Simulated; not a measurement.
# Sc (P6_3/mmc, 2 atoms in the cell): pressure against volume, fitted and tested on a withheld row

System: Sc (P6_3/mmc, 2 atoms in the cell), 2 Sc in the cell. From the study “Phonons of Sc (P6_3/mmc, 2 atoms in the cell) against volume”.

Method: DFT PBEsol, scalar-relativistic, plane waves, PAW; PAW set soft_1. Settings shared by all rows: cutoff 420 eV, 15×15×8 k-mesh. The PAW files were made for PBE; the program adapts parts of them to the functional of the run, but their partial waves stay those of PBE, an approximation that was not tested in this session. Only the zone centre was solved, so an instability at another wavevector cannot show here.

Each row is one cell with its response, relaxed at fixed volume as far as symmetry leaves anything free; energies are extrapolated to zero smearing, and E0 is that at rest; shape and atoms are relaxed in each cell where symmetry leaves them free; all runs use 15×15×8 k points and Methfessel-Paxton smearing of 0.2 eV.

Computed values, one withheld:

| volume (Å³/atom) | pressure (GPa) |
| --- | --- |
| 21.27 | 7.16 |
| 21.743 | 5.47 |
| 22.215 | 3.92 |
| 22.688 | 2.50 |
| 23.161 | 1.19 |
| 23.397 | 0.58 |
| 23.633 | 0.00 |
| 24.106 | -1.10 |
| 24.579 | -2.11 |
| 25.051 | ? |

Q: Fit the rows given and predict the pressure at volume = 25.051 Å³/atom.

**Law.** The bulk modulus is B = −dP/d ln V, and it changes with volume, so the pressure is fitted as a parabola in u = ln(V/23.397). In symbols, P = c0 + c1 u + c2 u², with pressure in GPa.

**Fit.** Least squares on 9 rows gives c0 = 0.5782, c1 = -59.3763 and c2 = 100.912.

| volume (Å³/atom) | u | computed | fit | computed − fit |
| --- | --- | --- | --- | --- |
| 21.27 | -0.09531 | 7.16 | 7.154 | 0.006 |
| 21.743 | -0.073316 | 5.47 | 5.474 | -0.004 |
| 22.215 | -0.05184 | 3.92 | 3.927 | -0.007 |
| 22.688 | -0.030772 | 2.50 | 2.501 | -0.001 |
| 23.161 | -0.010138 | 1.19 | 1.191 | -0.001 |
| 23.397 | 0 | 0.58 | 0.578 | 0.002 |
| 23.633 | 0.010036 | 0.00 | -0.008 | 0.008 |
| 24.106 | 0.029853 | -1.10 | -1.104 | 0.004 |
| 24.579 | 0.049285 | -2.11 | -2.103 | -0.007 |

At V = 23.397, where u = 0, the slope gives B = −dP/d ln V = 59.4 GPa. The fit crosses zero pressure at u = 0.0099, V = 23.63 Å³/atom.

**Prediction.** At volume = 25.051 Å³/atom, u = 0.068306, so the law predicts -3.007 GPa. The computed value is -3.03 GPa, 0.023 below the prediction (0.8 % of it). The row lies beyond the fitted rows, so this is an extrapolation. The miss is 4.6 times the rms residual of the fit, 0.005.

Wall times in the study that this comes from, which may hold more runs than are used here (PBEsol, Sc, 2 atoms, k-mesh 15×15×8, cutoff 420 eV), all on 4 threads of Intel Xeon at 2.60GHz (Ice Lake), shared host:

| run | runs | wall time |
| --- | --- | --- |
| cell relaxation | 11 | 3.1 to 6 s each |
| DFPT phonons | 10 | 12 to 14 s each |

[Hosts, paths, dates, database ids (printed as entryN), source tags and the programs' standing remarks are cut or masked in the printed files.]
